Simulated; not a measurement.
**Zr_Y in YOF (R-3m): charge-transition levels and formation energies**

Wanted: the transition levels of a substitutional impurity in YOF (R-3m), from a cell of 36 host atoms with 1 Y taken out and 1 Zr put in.

Calculated with an electronic-structure code; place-levels on PBEsol runs: charge-transition levels and formation energies with image-charge correction and potential alignment at the atomic sites.

Report form: the programs' logs are mostly left out.

### 1. Starting point

The cell holds 36 atoms: 11 Y, 12 O, 12 F and 1 Zr. Cell: a = 7.548 Å, b = 11.323 Å, c = 6.641 Å, α = 73.5°, β = 73.5°, γ = 60.0°. It derives from YOF (space group R-3m). Nearest the centre at fractional (0.629, 0.420, 0.224): Zr25 at 0.00 Å, O28 at 2.25 Å, O10 at 2.25 Å, O22 at 2.25 Å, O27 at 2.25 Å, F11 at 2.42 Å, F23 at 2.42 Å, F5 at 2.42 Å.

As a file:

```xyz
36
Lattice="-3.7742 6.5371 0.0000 -11.3226 0.0000 0.0000 -1.8871 1.0895 6.2730" Properties=species:S:1:pos:R:3 pbc="T T T"
Y    -1.8871    1.0895    1.4039
Y    -5.6613    3.2685    4.8691
O    -3.7742    2.1790    5.4236
O    -3.7742    2.1790    0.8494
F    -5.6613    3.2685    2.4492
F    -1.8871    1.0895    3.8238
Y    -5.6613    1.0895    1.4039
Y    -9.4355    3.2685    4.8691
O    -7.5484    2.1790    5.4236
O    -7.5484    2.1790    0.8494
F    -9.4355    3.2685    2.4492
F    -5.6613    1.0895    3.8238
Y    -9.4355    1.0895    1.4039
Y   -13.2096    3.2685    4.8691
O   -11.3226    2.1790    5.4236
O   -11.3226    2.1790    0.8494
F   -13.2096    3.2685    2.4492
F    -9.4355    1.0895    3.8238
Y    -3.7742    4.3581    1.4039
Y    -7.5484    6.5371    4.8691
O    -5.6613    5.4476    5.4236
O    -5.6613    5.4476    0.8494
F    -7.5484    6.5371    2.4492
F    -3.7742    4.3581    3.8238
Zr   -7.5484    4.3581    1.4039
Y   -11.3226    6.5371    4.8691
O    -9.4355    5.4476    5.4236
O    -9.4355    5.4476    0.8494
F   -11.3226    6.5371    2.4492
F    -7.5484    4.3581    3.8238
Y   -11.3226    4.3581    1.4039
Y   -15.0967    6.5371    4.8691
O   -13.2096    5.4476    5.4236
O   -13.2096    5.4476    0.8494
F   -15.0967    6.5371    2.4492
F   -11.3226    4.3581    3.8238
```

Screening for the image-charge correction: ε∞ = (3.57, 3.57, 3.31), ε0 = (13.25, 13.25, 12.58), computed on the host (DFPT, PBEsol).

The cell's shortest repeat is 6.6 Å.

### 2. Charge states

Levels follow from differences of total energies between charge states, each relaxed by itself.

Each atom starts 0.05 Å or so off its site in a random direction. Forces are taken at one point at (¼, ¼, ¼). The cell holds 1 electron fewer than the neutral one, with a uniform background that keeps it neutral on the whole.

One state's input; the others differ in charge, spin, start and seed, and in occupations where the table says so.

Contents of qp1.relax/input.yaml:

```yaml
crystal:
  lattice:
    - [-3.7741852, 6.53708052, 0.0]
    - [-11.32255559, 0.0, 0.0]
    - [-1.8870926, 1.08951342, 6.27299346]
  atoms:
    - { symbol: "Y", position: [0.12936744, 0.08624496, 0.22379538] }
    - { symbol: "Y", position: [0.37063256, 0.24708838, 0.77620462] }
    - { symbol: O, position: [0.1892345, 0.12615633, 0.86459301] }
    - { symbol: O, position: [0.3107655, 0.207177, 0.13540699] }
    - { symbol: F, position: [0.43492758, 0.28995172, 0.3904345] }
    - { symbol: F, position: [0.06507242, 0.04338161, 0.6095655] }
    - { symbol: "Y", position: [0.12936744, 0.41957829, 0.22379538] }
    - { symbol: "Y", position: [0.37063256, 0.58042171, 0.77620462] }
    - { symbol: O, position: [0.1892345, 0.45948967, 0.86459301] }
    - { symbol: O, position: [0.3107655, 0.54051033, 0.13540699] }
    - { symbol: F, position: [0.43492758, 0.62328506, 0.3904345] }
    - { symbol: F, position: [0.06507242, 0.37671494, 0.6095655] }
    - { symbol: "Y", position: [0.12936744, 0.75291162, 0.22379538] }
    - { symbol: "Y", position: [0.37063256, 0.91375504, 0.77620462] }
    - { symbol: O, position: [0.1892345, 0.792823, 0.86459301] }
    - { symbol: O, position: [0.3107655, 0.87384367, 0.13540699] }
    - { symbol: F, position: [0.43492758, 0.95661839, 0.3904345] }
    - { symbol: F, position: [0.06507242, 0.71004828, 0.6095655] }
    - { symbol: "Y", position: [0.62936744, 0.08624496, 0.22379538] }
    - { symbol: "Y", position: [0.87063256, 0.24708838, 0.77620462] }
    - { symbol: O, position: [0.6892345, 0.12615633, 0.86459301] }
    - { symbol: O, position: [0.8107655, 0.207177, 0.13540699] }
    - { symbol: F, position: [0.93492758, 0.28995172, 0.3904345] }
    - { symbol: F, position: [0.56507242, 0.04338161, 0.6095655] }
    - { symbol: Zr, position: [0.62936744, 0.41957829, 0.22379538] }
    - { symbol: "Y", position: [0.87063256, 0.58042171, 0.77620462] }
    - { symbol: O, position: [0.6892345, 0.45948967, 0.86459301] }
    - { symbol: O, position: [0.8107655, 0.54051033, 0.13540699] }
    - { symbol: F, position: [0.93492758, 0.62328506, 0.3904345] }
    - { symbol: F, position: [0.56507242, 0.37671494, 0.6095655] }
    - { symbol: "Y", position: [0.62936744, 0.75291162, 0.22379538] }
    - { symbol: "Y", position: [0.87063256, 0.91375504, 0.77620462] }
    - { symbol: O, position: [0.6892345, 0.792823, 0.86459301] }
    - { symbol: O, position: [0.8107655, 0.87384367, 0.13540699] }
    - { symbol: F, position: [0.93492758, 0.95661839, 0.3904345] }
    - { symbol: F, position: [0.56507242, 0.71004828, 0.6095655] }
  host:
    repeats: [2, 3, 1]
    atoms:
      - { symbol: "Y", position: [0.25873487, 0.25873487, 0.22379538] }
      - { symbol: "Y", position: [0.74126513, 0.74126513, 0.77620462] }
      - { symbol: O, position: [0.378469, 0.378469, 0.86459301] }
      - { symbol: O, position: [0.621531, 0.621531, 0.13540699] }
      - { symbol: F, position: [0.86985517, 0.86985517, 0.3904345] }
      - { symbol: F, position: [0.13014483, 0.13014483, 0.6095655] }
total_charge: 1
basis:
  ecutwfc: 420
  xc_grid: 2
hamiltonian:
  xc: pbesol
kpoints:
  mp_grid: { grid: [1, 1, 1], shift: [0.25, 0.25, 0.25] }
scf:
  occupations: { method: fixed }
  max_iter: 100
output:
  forces: true
  charged_corrections:
    epsilon: [3.57, 3.57, 3.31]
    static_epsilon: [13.25, 13.25, 12.58]
    defect_position: [0.629214, 0.419476, 0.224714]
relax:
  f_tol: 0.02
  max_steps: 80
  random_displacement: { amplitude: 0.05, seed: 9599 }
checkpoint:
  write: "../qp1.relax.run"
  compress: false
  write_wavefunctions: true
  write_every: 100000
```

Started as:

```bash
> dft run input.yaml --threads 2 --pin off --max-ram 3768MiB --backend cpu --events-out ev --progress --plain --runs-dir out
```

The run of this state that the levels use, under PBEsol:

Contents of qp1.point/input.yaml:

```yaml
crystal:
  checkpoint: "../qp1.relax.run"
  host: checkpoint
total_charge: 1
basis:
  ecutwfc: 420
  xc_grid: 2
hamiltonian:
  xc: pbesol
kpoints:
  mp_grid: { grid: [1, 1, 1], shift: [0.25, 0.25, 0.25] }
scf:
  occupations: { method: fixed }
  max_iter: 100
output:
  forces: true
  eigenvalues: true
  charged_corrections:
    epsilon: [3.57, 3.57, 3.31]
    static_epsilon: [13.25, 13.25, 12.58]
    defect_position: [0.629214, 0.419476, 0.224714]
  eigenstates: { localisation: true }
  populations: true
  band_densities: [{ bands: [v1, v1] }, { bands: [c1, c1] }]
  write_density: true
  write_potential: true
  volumetric_format: npy
checkpoint:
  read: "../qp1.relax.run"
  write: "../qp1.point.run"
  compress: false
  write_wavefunctions: false
  write_every: 100000
```

Relaxations under PBEsol at one point at (¼, ¼, ¼); times on 2 threads of Arm Neoverse V2, shared host:

| charge | moment (μB) | occupations | outcome | steps | largest displacement against the far atoms (Å) | time |
| --- | --- | --- | --- | --- | --- | --- |
| 0 | 1 | fixed | converged | 9 | 0.18 | 2.3 min |
| +1 | 0 | fixed | converged | 8 | 0.17 | 50 s |

Single points under PBEsol at one point at (¼, ¼, ¼); times on 2 threads of Arm Neoverse V2, shared host:

| charge | moment (μB) | occupations | outcome | time |
| --- | --- | --- | --- | --- |
| 0 | 1 | fixed | converged | 22 s |
| +1 | 0 | fixed | converged | 7.1 s |

Distances (Å) from Zr25 to the nearest atoms after relaxation with PBEsol:

| charge | moment (μB) | 1. | 2. | 3. | 4. | 5. | 6. |
| --- | --- | --- | --- | --- | --- | --- | --- |
| 0 | 1 | O 2.10 | O 2.10 | O 2.13 | O 2.19 | F 2.35 | F 2.50 |
| +1 | 0 | O 2.05 | O 2.06 | O 2.06 | O 2.08 | F 2.45 | F 2.46 |

### 3. place-levels, PBEsol

A charged cell interacts with its images and the background, and its potential has another zero than the host's. place-levels removes the first by a point-charge model, screened by the static dielectric constant since the ions have relaxed around the charge, and the second by comparing potentials at atoms far from the defect.

The host is a run of the defect-free crystal in the same cutoffs, grids and k-points, so that basis and sampling errors cancel in part in the differences. The host is run in a cell of 18 atoms on a matching mesh. Its band edges are searched through the zone by a band path, so the gap is smaller than, or equal to, that on the mesh. Chemical potentials are energies per atom of Y (hcp) and Zr (hcp), run with the same functional and cutoff.

Contents of levels.point.yaml:

```yaml
host:
  run: host.point.run
states: [q0_M1.point.run, qp1.point.run]
geometry_from:
  q0_M1.point.run: q0_M1.relax.run
  qp1.point.run: qp1.relax.run
  host.point.run: host.relax.run
chemical_potentials:
  "Y":
    energy: -3795.069672
    dataset: <sha256 of the dataset>
  Zr:
    energy: -4128.634896
    dataset: "<sha256 of the dataset>"
```

Started as:

```bash
> dft place-levels levels.point.yaml -- --threads 2 --pin off --max-ram 3768MiB
```

Run time: 0.11 s. Hardware: 2 threads of Arm Neoverse V2, shared host.

Under PBEsol the gap is 4.95 eV, (+1/0) 4.52 eV.

Levels between the charges placed, in eV above the valence top:

|  | gap (eV) | (+1/0) |
| --- | --- | --- |
| PBEsol | 4.95 | 4.52 |

Corrections by state:

| charge | moment (μB) | image terms and alignment (eV) | band filling (eV) | ε used | over the lowest of its charge, as the program ranks them, band filling apart (eV) |
| --- | --- | --- | --- | --- | --- |
| +1 | 0.0 | 0.153 | - | principal values (12.58, 13.25, 13.25) | 0.000 |
| 0 | 1.0 | 0.000 | - | - | 0.000 |

From the program's caveats on the states, each cut to its opening words:

- charge +1: how wide its charge is, is not read beside other atoms or cores, and a band state would take no correction
- charge +1: its displacements don't fall off away from the defect: farther atoms stand 0.041 Å off the host's places
- charge 0 (1 μB): its alignment with the host at atomic sites is doubtful: the mean over the far sites moves by -0.0554 eV from their farther parts to their nearer, more than [...]
- charge 0 (1 μB): its displacements don't fall off away from the defect: farther atoms stand 0.027 Å off the host's places

Chemical potentials of the elements' reference phases, run alike. Formation energy by charge state (elemental references; gap 4.95 eV):

| charge | at valence top (eV) | at conduction bottom (eV) | correction included (eV) |
| --- | --- | --- | --- |
| +1 | -1.78 | 3.18 | 0.15 |
| 0 | 2.74 | 2.74 | 0.00 |

(Fermi level (eV), lowest formation energy (eV)): (0.00, -1.78), (0.45, -1.33), (0.90, -0.88), (1.35, -0.43), (1.80, 0.02), (2.25, 0.47), (2.70, 0.93), (3.15, 1.38), (3.60, 1.83), (4.05, 2.28), (4.50, 2.73), (4.95, 2.74)

### 4. place-levels, LDA

LDA on the same structure is run to see how far the result rests on the functional, though not on the errors that semilocal functionals share.

Contents of qp1.lda/input.yaml:

```yaml
crystal:
  checkpoint: "../qp1.relax.run"
  host: checkpoint
total_charge: 1
basis:
  ecutwfc: 420
  xc_grid: 2
hamiltonian:
  xc: lda
kpoints:
  mp_grid: { grid: [1, 1, 1], shift: [0.25, 0.25, 0.25] }
scf:
  occupations: { method: fermi_dirac, width: 0.01 }
  max_iter: 100
output:
  forces: true
  eigenvalues: true
  charged_corrections:
    epsilon: [3.57, 3.57, 3.31]
    static_epsilon: [13.25, 13.25, 12.58]
    defect_position: [0.629214, 0.419476, 0.224714]
checkpoint:
  write: "../qp1.lda.run"
  compress: false
  write_wavefunctions: false
  write_every: 100000
```

Wall time 9.7 s (2 threads); peak memory 0.76 GiB; 19 s of CPU time.

Contents of levels.lda.yaml:

```yaml
host:
  run: host.lda.run
states: [q0_M1.lda.run, qp1.lda.run]
geometry_from:
  q0_M1.lda.run: q0_M1.relax.run
  qp1.lda.run: qp1.relax.run
  host.lda.run: host.relax.run
chemical_potentials:
  "Y":
    energy: -3745.553766
    dataset: <sha256 of the dataset>
  Zr:
    energy: -4077.462839
    dataset: "<sha256 of the dataset>"
```

Started as:

```bash
> dft place-levels levels.lda.yaml -- --threads 2 --pin off --max-ram 3768MiB
```

Run time: 0.1 s. Hardware: 2 threads.

Under LDA the gap is 4.90 eV, (+1/0) 4.58 eV; the stage before (PBEsol) gave a gap of 4.95 eV and levels within 0.06 eV of these.

### 5. What a wrong or other choice does

The levels are placed again with one choice changed, to see how much they rest on it.

levels.try0.yaml is levels.point.yaml with these lines changed:

```diff
+epsilon: [3.57, 3.57, 3.31]
+static_epsilon: [3.57, 3.57, 3.31]
```

Started as:

```bash
> dft place-levels levels.try0.yaml -- --threads 2 --pin off --max-ram 3768MiB
```

Wall time 0.11 s (2 threads of Arm Neoverse V2, shared host).

The change: the electronic dielectric constant for relaxed ions.

Levels in eV above the valence top; the changed ones are not the defect's:

|  | gap (eV) | (+1/0) |
| --- | --- | --- |
| changed | 4.95 | 4.16 |
| as set up | 4.95 | 4.52 |

The largest shift is 0.36 eV.

### 6. The ladder

Levels between neighbouring charges, in eV above each run's own valence top:

|  | gap (eV) | (+1/0) | CPU time a state at this stage (restarts are quicker than cold starts) |
| --- | --- | --- | --- |
| PBEsol, (¼, ¼, ¼) | 4.95 | 4.52 | 29 s |
| LDA on PBEsol structures, (¼, ¼, ¼) | 4.90 | 4.58 | 40 s |

### 7. Summary of results

```yaml
gap_of_the_host: 4.95 eV (PBEsol)
level_plus_1_over_0: 4.52 eV above the valence top
lowest_of_the_charges_placed_just_above_the_valence_top_0p02_ev: +1
lowest_of_the_charges_placed_just_below_the_conduction_bottom_0p02_ev: 0
lowest_formation_energy_at_mid_gap_of_the_charges_run_elemental_references: 0.70 eV
```

What this shows: Of the charges placed (0 and +1), the lowest changes at 4.52 eV (+1/0) above the valence top, in a gap of 4.95 eV. Charges above +1 and below 0 were not placed, so these runs say nothing of levels that involve them. States placed: +1 at 0 μB; 0 at 1 μB. Other spin states or structures, where not listed, weren't placed. Zr is taken at its element; compounds, which aren't counted here, bound the chemical potentials and would shift these formation energies. The program doubts the alignment of potentials for at least one state, a sign that the cell is small. What this leaves open: one k-point off the zone centre stands for the whole zone; the images are only 6.6 Å apart; PBEsol makes the gap too small and tends to spread out bound carriers; where a gas molecule sets a chemical potential or the host's formation energy, its binding is uncorrected.

[Logs are printed without paths, hosts, clocks, repeated set-up lines and the standing remarks that a program may print on its own settings, such as how far it seeks lower states.]

[Hosts, paths, dates, database ids (printed as entryN), source tags and the programs' standing remarks are cut or masked in the printed files.]

[Where a table of states has a column of steps, it counts the stored structures, which are thinned; the runs took as many ionic steps or more.]

[A defect's name tells the site on which it was built; relaxed atoms can leave that site.]

[For some hosts the program warned that the k-mesh of the response run may be too coarse for force constants and the static dielectric constant; such warnings are not shown here.]
